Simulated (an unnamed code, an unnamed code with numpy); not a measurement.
# MgCdTe2: doping and the phonons, part 2 of 2

Aim: how do added electrons or holes change the phonons of MgCdTe2? The cell was relaxed beforehand at this level; its volume lies 2.3 % under that of the starting entry.

unnamed code; DFT PBEsol, scalar-relativistic, plane waves, PAW.

So far. Step 2 (Tight relaxation): Little changed from the start: no atom moved by 0.005 Å and no cell edge by 0.1 %. The relaxed cell has a = 4.580, c = 6.436 Å (conventional setting).

### Step 5. Self-consistent run, charge -0.16 e/cell

Contents of input.yaml:

```yaml
crystal:
  lattice:
    - [4.5801901846, 0.0, 0.0]
    - [0.0, 4.5801901846, 0.0]
    - [0.0, 0.0, 6.4357520404]
  atoms:
    - { symbol: Mg, position: [0.5, 0.5, 0.5] }
    - { symbol: Cd, position: [0.0, 0.0, 0.0] }
    - { symbol: Te, position: [0.0, 0.5, 0.2535276036] }
    - { symbol: Te, position: [0.5, 0.0, 0.7464723964] }
total_charge: -0.16
kpoints:
  mp_grid: { grid: [8, 8, 6] }
hamiltonian:
  xc: pbesol
scf:
  occupations: { method: fermi_dirac, width: 0.026 }
  n_extra_bands: 10
output:
  forces: true
  stress: true
  eigenvalues: true
  populations: true
```

Started as:

```console
dft run input.yaml --threads 4 --pin off --max-ram 8192MiB --backend cpu --events-out ev --progress --plain --runs-dir out
```

Numbers of over 12 decimals in the logs are rounded to 6 here.

Output:

```text
[...]
Crystal: 4 atoms, lattice volume = 135.010 Å³
Basis set: ecut = 420 eV, 2669 PW (Γ), exchange–correlation on 64×64×90 points (8 copies of the dense FFT grid, shifted against one another)
Bands: 42, of which v1, the nominal top of the filled ones, is band 31 counted from 1 (30 counted from 0)
Symmetry: 8 space group operations
[...]
k-points: 60 of 384 (time reversal used)
[...]
k-point 2: bands = [... 27 lower, 4.5015, 4.5015, 5.3343, 5.3343, 8.5225, 9.0235, 9.2653, 9.8572, ... 7 higher]
  k-point 59: bands = [... 27 lower, 3.5312, 3.7785, 3.9377, 3.9377, 10.3116, 10.3116, 10.3896, 11.1324, ... 7 higher]
--- Löwdin populations: 4 sites ---
  site symbol       q [e]
     0     Mg      8.7062
     1     Cd     18.9275
     2     Te     17.0673
     3     Te     17.0673
  spilling = 0.006301 (of n_electrons = 62.160000)
[key lines of the parts left out:]
SCF converged after 7 iterations
Free energy (F): -23900.266674 eV
Fermi energy:    8.208851 eV
P = ⅓ Tr σ = 0.5212 GPa (5.212 kbar)
```

Wall time 6.8 s (4 threads of Intel Xeon Platinum 8488C (Sapphire Rapids), shared host); peak memory 0.63 GiB; 25 s of CPU time.

### Step 6. Phonons, charge -0.16 e/cell

input.yaml, as its differences from that of step 5:

```diff
@@ -19,5 +19,4 @@
 output:
-  forces: true
-  stress: true
   eigenvalues: true
-  populations: true
+phonons:
+  method: dfpt
```

Output:

```text
[...]
Crystal: 4 atoms, lattice volume = 135.010 Å³
Basis set: ecut = 420 eV, 2669 PW (Γ), exchange–correlation on 64×64×90 points (8 copies of the dense FFT grid, shifted against one another)
Bands: 42, of which v1, the nominal top of the filled ones, is band 31 counted from 1 (30 counted from 0)
Symmetry: 8 space group operations
k-points: 100 of 384 (irreducible under 4 space group operations, time reversal used)
[...]
k-point 1: bands = [... 27 lower, 4.2945, 5.2298, 5.6598, 5.6598, 7.7666, 8.5681, 8.9689, 10.4687, ... 7 higher]
  k-point 2: bands = [... 27 lower, 4.5015, 4.5015, 5.3343, 5.3343, 8.5225, 9.0234, 9.2653, 9.8572, ... 7 higher]
  k-point 99: bands = [... 27 lower, 3.5312, 3.7785, 3.9377, 3.9377, 10.3114, 10.3114, 10.3896, 11.1324, ... 7 higher]
[...]
ASR residual: 7.674e-5 → 0.000e0 eV/Å²; symmetrization residual: 9.992e-6 eV/Å²
  ASR residual per site (eV/Å²): 7.67e-5 7.04e-6 1.74e-5 1.74e-5
[...]
[key lines of the parts left out:]
SCF converged after 11 iterations
Free energy (F): -23900.266674 eV
Fermi energy:    8.208843 eV
```

Elapsed: 88 s, on 4 threads; peak memory 1.8 GiB.

### Step 7. Self-consistent run, charge -0.04 e/cell

input.yaml, as its differences from that of step 6:

```diff
@@ -10,3 +10,3 @@
     - { symbol: Te, position: [0.5, 0.0, 0.7464723964] }
-total_charge: -0.16
+total_charge: -0.04
 kpoints:
@@ -19,4 +19,5 @@
 output:
+  forces: true
+  stress: true
   eigenvalues: true
-phonons:
-  method: dfpt
+  populations: true
```

Output:

```text
[...]
Crystal: 4 atoms, lattice volume = 135.010 Å³
Basis set: ecut = 420 eV, 2669 PW (Γ), exchange–correlation on 64×64×90 points (8 copies of the dense FFT grid, shifted against one another)
Bands: 42, of which v1, the nominal top of the filled ones, is band 31 counted from 1 (30 counted from 0)
Symmetry: 8 space group operations
[...]
k-points: 60 of 384 (time reversal used)
[...]
k-point 2: bands = [... 27 lower, 4.5161, 4.5161, 5.3416, 5.3416, 8.5362, 9.0517, 9.3033, 9.8854, ... 7 higher]
  k-point 59: bands = [... 27 lower, 3.5381, 3.8061, 3.9532, 3.9532, 10.3495, 10.3495, 10.3848, 11.1613, ... 7 higher]
--- Löwdin populations: 4 sites ---
  site symbol       q [e]
     0     Mg      8.6928
     1     Cd     18.8801
     2     Te     17.0475
     3     Te     17.0475
  spilling = 0.005998 (of n_electrons = 62.040000)
[key lines of the parts left out:]
SCF converged after 7 iterations
Free energy (F): -23901.236661 eV
Fermi energy:    7.857958 eV
P = ⅓ Tr σ = 0.1428 GPa (1.428 kbar)
```

Elapsed: 7.9 s, on 4 threads; peak memory 0.63 GiB; 29 s of CPU time.

### Step 8. Phonons, charge -0.04 e/cell

input.yaml, as its differences from that of step 7:

```diff
@@ -19,5 +19,4 @@
 output:
-  forces: true
-  stress: true
   eigenvalues: true
-  populations: true
+phonons:
+  method: dfpt
```

Output:

```text
[...]
Crystal: 4 atoms, lattice volume = 135.010 Å³
Basis set: ecut = 420 eV, 2669 PW (Γ), exchange–correlation on 64×64×90 points (8 copies of the dense FFT grid, shifted against one another)
Bands: 42, of which v1, the nominal top of the filled ones, is band 31 counted from 1 (30 counted from 0)
Symmetry: 8 space group operations
k-points: 100 of 384 (irreducible under 4 space group operations, time reversal used)
[...]
k-point 1: bands = [... 27 lower, 4.3089, 5.2395, 5.6666, 5.6666, 7.7802, 8.6051, 9.0048, 10.4919, ... 7 higher]
  k-point 2: bands = [... 27 lower, 4.5161, 4.5161, 5.3416, 5.3416, 8.5362, 9.0516, 9.3033, 9.8854, ... 7 higher]
  k-point 99: bands = [... 27 lower, 3.5381, 3.8061, 3.9532, 3.9532, 10.3494, 10.3494, 10.3848, 11.1614, ... 7 higher]
[...]
ASR residual: 2.616e-5 → 0.000e0 eV/Å²; symmetrization residual: 1.119e-5 eV/Å²
  ASR residual per site (eV/Å²): 2.62e-5 1.63e-5 1.36e-5 1.36e-5
[...]
[key lines of the parts left out:]
SCF converged after 11 iterations
Free energy (F): -23901.236661 eV
Fermi energy:    7.857913 eV
```

It took 72 s on 4 threads; peak memory 1.8 GiB; 4.5 min of CPU time.

### Step 9. Self-consistent run, charge 0 e/cell

input.yaml, as its differences from that of step 8:

```diff
@@ -10,3 +10,2 @@
     - { symbol: Te, position: [0.5, 0.0, 0.7464723964] }
-total_charge: -0.04
 kpoints:
@@ -19,4 +18,5 @@
 output:
+  forces: true
+  stress: true
   eigenvalues: true
-phonons:
-  method: dfpt
+  populations: true
```

Output:

```text
[...]
Crystal: 4 atoms, lattice volume = 135.010 Å³
Basis set: ecut = 420 eV, 2669 PW (Γ), exchange–correlation on 64×64×90 points (8 copies of the dense FFT grid, shifted against one another)
Bands: 41, of which v1, the nominal top of the filled ones, is band 31 counted from 1 (30 counted from 0)
Symmetry: 8 space group operations
[...]
k-points: 60 of 384 (time reversal used)
[...]
k-point 2: bands = [... 27 lower, 4.5208, 4.5208, 5.3441, 5.3441, 8.5417, 9.0624, 9.3162, 9.8955, ... 6 higher]
  k-point 59: bands = [... 27 lower, 3.5411, 3.8146, 3.9587, 3.9587, 10.3640, 10.3640, 10.3841, 11.1703, ... 6 higher]
--- Löwdin populations: 4 sites ---
  site symbol       q [e]
     0     Mg      8.6864
     1     Cd     18.8641
     2     Te     17.0406
     3     Te     17.0406
  spilling = 0.005939 (of n_electrons = 62.000000)
[key lines of the parts left out:]
SCF converged after 7 iterations
Free energy (F): -23901.545620 eV
Fermi energy:    6.537304 eV
P = ⅓ Tr σ = -0.0034 GPa (-0.034 kbar)
```

It took 6 s on 4 threads; peak memory 0.64 GiB.

At this level the gap is 1.43 eV on the k-mesh of the self-consistent run, which can miss the band edges.

### Step 10. Phonons, charge 0 e/cell

input.yaml, as its differences from that of step 9:

```diff
@@ -18,5 +18,4 @@
 output:
-  forces: true
-  stress: true
   eigenvalues: true
-  populations: true
+phonons:
+  method: dfpt
```

Output:

```text
[...]
Crystal: 4 atoms, lattice volume = 135.010 Å³
Basis set: ecut = 420 eV, 2669 PW (Γ), exchange–correlation on 64×64×90 points (8 copies of the dense FFT grid, shifted against one another)
Bands: 41, of which v1, the nominal top of the filled ones, is band 31 counted from 1 (30 counted from 0)
Symmetry: 8 space group operations
k-points: 100 of 384 (irreducible under 4 space group operations, time reversal used)
[...]
k-point 1: bands = [... 27 lower, 4.3135, 5.2430, 5.6689, 5.6689, 7.7857, 8.6191, 9.0167, 10.5001, ... 6 higher]
  k-point 2: bands = [... 27 lower, 4.5208, 4.5208, 5.3441, 5.3441, 8.5416, 9.0623, 9.3161, 9.8955, ... 6 higher]
  k-point 99: bands = [... 27 lower, 3.5411, 3.8146, 3.9587, 3.9587, 10.3639, 10.3639, 10.3841, 11.1703, ... 6 higher]
[...]
ASR residual: 2.234e-5 → 0.000e0 eV/Å²; symmetrization residual: 1.154e-5 eV/Å²
  ASR residual per site (eV/Å²): 1.65e-6 4.64e-6 2.23e-5 2.23e-5
[...]
[key lines of the parts left out:]
SCF converged after 11 iterations
Free energy (F): -23901.545620 eV
Fermi energy:    6.537270 eV
```

The job ended after 67 s (4 threads; peak memory 1.8 GiB; 4.2 min of CPU time).

### Step 11. Ground state, charge 0.04 e/cell

input.yaml, as its differences from that of step 10:

```diff
@@ -10,2 +10,3 @@
     - { symbol: Te, position: [0.5, 0.0, 0.7464723964] }
+total_charge: 0.04
 kpoints:
@@ -18,4 +19,5 @@
 output:
+  forces: true
+  stress: true
   eigenvalues: true
-phonons:
-  method: dfpt
+  populations: true
```

Output:

```text
[...]
Crystal: 4 atoms, lattice volume = 135.010 Å³
Basis set: ecut = 420 eV, 2669 PW (Γ), exchange–correlation on 64×64×90 points (8 copies of the dense FFT grid, shifted against one another)
Bands: 41, of which v1, the nominal top of the filled ones, is band 31 counted from 1 (30 counted from 0)
Symmetry: 8 space group operations
[...]
k-points: 60 of 384 (time reversal used)
[...]
k-point 2: bands = [... 27 lower, 4.5167, 4.5167, 5.3384, 5.3384, 8.5448, 9.0689, 9.3218, 9.9018, ... 6 higher]
  k-point 59: bands = [... 27 lower, 3.5390, 3.8130, 3.9587, 3.9587, 10.3718, 10.3718, 10.3810, 11.1716, ... 6 higher]
--- Löwdin populations: 4 sites ---
  site symbol       q [e]
     0     Mg      8.6848
     1     Cd     18.8618
     2     Te     17.0241
     3     Te     17.0241
  spilling = 0.005892 (of n_electrons = 61.960000)
[key lines of the parts left out:]
SCF converged after 7 iterations
Free energy (F): -23901.777177 eV
Fermi energy:    5.736182 eV
P = ⅓ Tr σ = -0.0123 GPa (-0.123 kbar)
```

The job ended after 6.1 s (4 threads; peak memory 0.65 GiB; 23 s of CPU time).

### Step 12. Phonons, charge 0.04 e/cell

input.yaml, as its differences from that of step 11:

```diff
@@ -19,5 +19,4 @@
 output:
-  forces: true
-  stress: true
   eigenvalues: true
-  populations: true
+phonons:
+  method: dfpt
```

Output:

```text
[...]
Crystal: 4 atoms, lattice volume = 135.010 Å³
Basis set: ecut = 420 eV, 2669 PW (Γ), exchange–correlation on 64×64×90 points (8 copies of the dense FFT grid, shifted against one another)
Bands: 41, of which v1, the nominal top of the filled ones, is band 31 counted from 1 (30 counted from 0)
Symmetry: 8 space group operations
k-points: 100 of 384 (irreducible under 4 space group operations, time reversal used)
[...]
k-point 1: bands = [... 27 lower, 4.3098, 5.2400, 5.6621, 5.6621, 7.7876, 8.6289, 9.0228, 10.5050, ... 6 higher]
  k-point 2: bands = [... 27 lower, 4.5167, 4.5167, 5.3384, 5.3384, 8.5447, 9.0687, 9.3218, 9.9018, ... 6 higher]
  k-point 99: bands = [... 27 lower, 3.5390, 3.8130, 3.9587, 3.9587, 10.3717, 10.3717, 10.3810, 11.1716, ... 6 higher]
[...]
ASR residual: 2.311e-5 → 0.000e0 eV/Å²; symmetrization residual: 1.156e-5 eV/Å²
  ASR residual per site (eV/Å²): 1.70e-5 2.19e-6 2.31e-5 2.31e-5
[...]
[key lines of the parts left out:]
SCF converged after 11 iterations
Free energy (F): -23901.777177 eV
Fermi energy:    5.736143 eV
```

Run time: 71 s. Hardware: 4 threads; peak memory 1.8 GiB.

### Step 13. Ground state, charge 0.16 e/cell

input.yaml, as its differences from that of step 12:

```diff
@@ -10,3 +10,3 @@
     - { symbol: Te, position: [0.5, 0.0, 0.7464723964] }
-total_charge: 0.04
+total_charge: 0.16
 kpoints:
@@ -19,4 +19,5 @@
 output:
+  forces: true
+  stress: true
   eigenvalues: true
-phonons:
-  method: dfpt
+  populations: true
```

Output:

```text
[...]
Crystal: 4 atoms, lattice volume = 135.010 Å³
Basis set: ecut = 420 eV, 2669 PW (Γ), exchange–correlation on 64×64×90 points (8 copies of the dense FFT grid, shifted against one another)
Bands: 41, of which v1, the nominal top of the filled ones, is band 31 counted from 1 (30 counted from 0)
Symmetry: 8 space group operations
[...]
k-points: 60 of 384 (time reversal used)
[...]
k-point 2: bands = [... 27 lower, 4.5063, 4.5063, 5.3236, 5.3236, 8.5534, 9.0883, 9.3397, 9.9227, ... 6 higher]
  k-point 59: bands = [... 27 lower, 3.5351, 3.8106, 3.9555, 3.9555, 10.3730, 10.3953, 10.3953, 11.1759, ... 6 higher]
--- Löwdin populations: 4 sites ---
  site symbol       q [e]
     0     Mg      8.6801
     1     Cd     18.8552
     2     Te     16.9747
     3     Te     16.9747
  spilling = 0.005747 (of n_electrons = 61.840000)
[key lines of the parts left out:]
SCF converged after 6 iterations
Free energy (F): -23902.457694 eV
Fermi energy:    5.623939 eV
P = ⅓ Tr σ = -0.0189 GPa (-0.189 kbar)
```

Elapsed: 6.3 s, on 4 threads; peak memory 0.6 GiB; 23 s of CPU time.

### Step 14. Phonons, charge 0.16 e/cell

input.yaml, as its differences from that of step 13:

```diff
@@ -19,5 +19,4 @@
 output:
-  forces: true
-  stress: true
   eigenvalues: true
-  populations: true
+phonons:
+  method: dfpt
```

Output:

```text
[...]
Crystal: 4 atoms, lattice volume = 135.010 Å³
Basis set: ecut = 420 eV, 2669 PW (Γ), exchange–correlation on 64×64×90 points (8 copies of the dense FFT grid, shifted against one another)
Bands: 41, of which v1, the nominal top of the filled ones, is band 31 counted from 1 (30 counted from 0)
Symmetry: 8 space group operations
k-points: 100 of 384 (irreducible under 4 space group operations, time reversal used)
[...]
k-point 1: bands = [... 27 lower, 4.3006, 5.2280, 5.6443, 5.6443, 7.7927, 8.6584, 9.0423, 10.5223, ... 6 higher]
  k-point 2: bands = [... 27 lower, 4.5063, 4.5063, 5.3235, 5.3235, 8.5534, 9.0883, 9.3396, 9.9227, ... 6 higher]
  k-point 99: bands = [... 27 lower, 3.5351, 3.8106, 3.9555, 3.9555, 10.3730, 10.3953, 10.3953, 11.1759, ... 6 higher]
[...]
ASR residual: 3.896e-5 → 0.000e0 eV/Å²; symmetrization residual: 1.003e-5 eV/Å²
  ASR residual per site (eV/Å²): 3.24e-6 1.15e-5 3.90e-5 3.90e-5
[...]
[key lines of the parts left out:]
SCF converged after 9 iterations
Free energy (F): -23902.457694 eV
Fermi energy:    5.623908 eV
```

The job ended after 70 s (4 threads; peak memory 1.8 GiB; 4.3 min of CPU time).

### Step 15. Self-consistent run, charge 0.4 e/cell

input.yaml, as its differences from that of step 14:

```diff
@@ -10,3 +10,3 @@
     - { symbol: Te, position: [0.5, 0.0, 0.7464723964] }
-total_charge: 0.16
+total_charge: 0.4
 kpoints:
@@ -19,4 +19,5 @@
 output:
+  forces: true
+  stress: true
   eigenvalues: true
-phonons:
-  method: dfpt
+  populations: true
```

Output:

```text
[...]
Crystal: 4 atoms, lattice volume = 135.010 Å³
Basis set: ecut = 420 eV, 2669 PW (Γ), exchange–correlation on 64×64×90 points (8 copies of the dense FFT grid, shifted against one another)
Bands: 41, of which v1, the nominal top of the filled ones, is band 31 counted from 1 (30 counted from 0)
Symmetry: 8 space group operations
[...]
k-points: 60 of 384 (time reversal used)
[...]
k-point 2: bands = [... 27 lower, 4.4866, 4.4866, 5.2948, 5.2948, 8.5686, 9.1294, 9.3763, 9.9657, ... 6 higher]
  k-point 59: bands = [... 27 lower, 3.5278, 3.8071, 3.9481, 3.9481, 10.3573, 10.4432, 10.4432, 11.1854, ... 6 higher]
--- Löwdin populations: 4 sites ---
  site symbol       q [e]
     0     Mg      8.6707
     1     Cd     18.8421
     2     Te     16.8754
     3     Te     16.8754
  spilling = 0.005461 (of n_electrons = 61.600000)
[key lines of the parts left out:]
SCF converged after 7 iterations
Free energy (F): -23903.783627 eV
Fermi energy:    5.426228 eV
P = ⅓ Tr σ = 0.0102 GPa (0.102 kbar)
```

It took 8.7 s on 4 threads; peak memory 0.63 GiB; 32 s of CPU time.

### Step 16. Phonons, charge 0.4 e/cell

input.yaml, as its differences from that of step 15:

```diff
@@ -19,5 +19,4 @@
 output:
-  forces: true
-  stress: true
   eigenvalues: true
-  populations: true
+phonons:
+  method: dfpt
```

Output:

```text
[...]
Crystal: 4 atoms, lattice volume = 135.010 Å³
Basis set: ecut = 420 eV, 2669 PW (Γ), exchange–correlation on 64×64×90 points (8 copies of the dense FFT grid, shifted against one another)
Bands: 41, of which v1, the nominal top of the filled ones, is band 31 counted from 1 (30 counted from 0)
Symmetry: 8 space group operations
k-points: 100 of 384 (irreducible under 4 space group operations, time reversal used)
[...]
k-point 1: bands = [... 27 lower, 4.2829, 5.2034, 5.6100, 5.6100, 7.8027, 8.7176, 9.0820, 10.5580, ... 6 higher]
  k-point 2: bands = [... 27 lower, 4.4866, 4.4866, 5.2948, 5.2948, 8.5686, 9.1293, 9.3762, 9.9656, ... 6 higher]
  k-point 99: bands = [... 27 lower, 3.5278, 3.8070, 3.9481, 3.9481, 10.3573, 10.4431, 10.4431, 11.1854, ... 6 higher]
[...]
ASR residual: 4.002e-5 → 0.000e0 eV/Å²; symmetrization residual: 1.112e-5 eV/Å²
  ASR residual per site (eV/Å²): 1.98e-5 1.16e-5 4.00e-5 4.00e-5
[...]
[key lines of the parts left out:]
SCF converged after 10 iterations
Free energy (F): -23903.783627 eV
Fermi energy:    5.426203 eV
```

It took 73 s on 4 threads; peak memory 1.8 GiB; 4.5 min of CPU time.

### Step 17. The series

This step: DFT PBEsol, scalar-relativistic, plane waves, PAW (unnamed code with numpy post-processing).

At the cell of the ground state; adiabatic phonons, no LO-TO term. Series, by row:

```csv
cell charge x on a uniform background (positive: holes) (e/cell),carriers (cm^-3),pressure change (GPa),gap between the band sets (eV),Fermi level - valence top (eV),largest force component (eV/Å),highest Γ mode (cm⁻¹),lowest optical Γ mode (cm⁻¹),lowest mode off Γ (cm⁻¹)
-0.4,2.96e21,1.125,1.386,2.662,0.1758,240.4,28.5,-
-0.16,1.19e21,0.521,1.411,2.41,0.0698,251.4,38.3,-
-0.04,2.96e20,0.143,1.422,2.053,0.0164,253.3,40.7,-
0,0,-0.003,1.427,-,0.0011,254.5,41.4,-
0.04,2.96e20,-0.012,1.437,-0.0638,0.0122,251.5,41.5,-
0.16,1.19e21,-0.019,1.467,-0.1569,0.0468,245,40.9,-
0.4,2.96e21,0.01,1.525,-0.3175,0.1038,237.1,38.5,-
```

The frequency by cell charge x on a uniform background (positive: holes):

```csv
cell charge x on a uniform background (positive: holes) (e/cell),highest Γ mode (cm⁻¹),lowest optical Γ mode (cm⁻¹)
-0.400,240,28.5
-0.160,251,38.3
-0.040,253,40.7
0.000,254,41.4
0.040,252,41.5
0.160,245,40.9
0.400,237,38.5
```

### Step 18. Results

- cell charge x on a uniform background (positive: holes) (e/cell), first and last: -0.4 and 0.4
- pressure change (GPa), first and last: 1.125 and 0.01
- gap between the band sets (eV), first and last: 1.386 and 1.525
- Fermi level - valence top (eV), first and last: 2.662 and -0.3175
- largest force component (eV/Å), first and last: 0.1758 and 0.1038
- highest Γ mode (cm⁻¹), first and last: 240.4 and 237.1
- lowest optical Γ mode (cm⁻¹), first and last: 28.5 and 38.5

In words: With electrons at 3.0e21 cm⁻³ the highest zone-centre frequency falls by 5.5 %. With holes at 3.0e21 cm⁻³ the highest zone-centre frequency falls by 6.8 %. The highest zone-centre frequency goes from 254 to 237 cm⁻¹ at the last point. Frequencies are ranked by size, not followed by pattern, so where modes cross a single mode can soften far more than these figures show. In the members of the series only the zone centre was solved for the phonons. The ions stay at the places of the neutral crystal. The added charge is neutralised by a uniform background, so no dopant atoms are present, and the pressure of such a cell depends on that convention. Spin–orbit coupling is left out, which can shift and split bands of the heavier elements.

[Launcher and loader lines and one remark on files are left out of these logs.]

[Logs are printed without paths, hosts, clocks, repeated set-up lines and the standing remarks that a program may print on its own settings, such as how far it seeks lower states.]

[Hosts, paths, dates, database ids (printed as entryN), source tags and the programs' standing remarks are cut or masked in the printed files.]
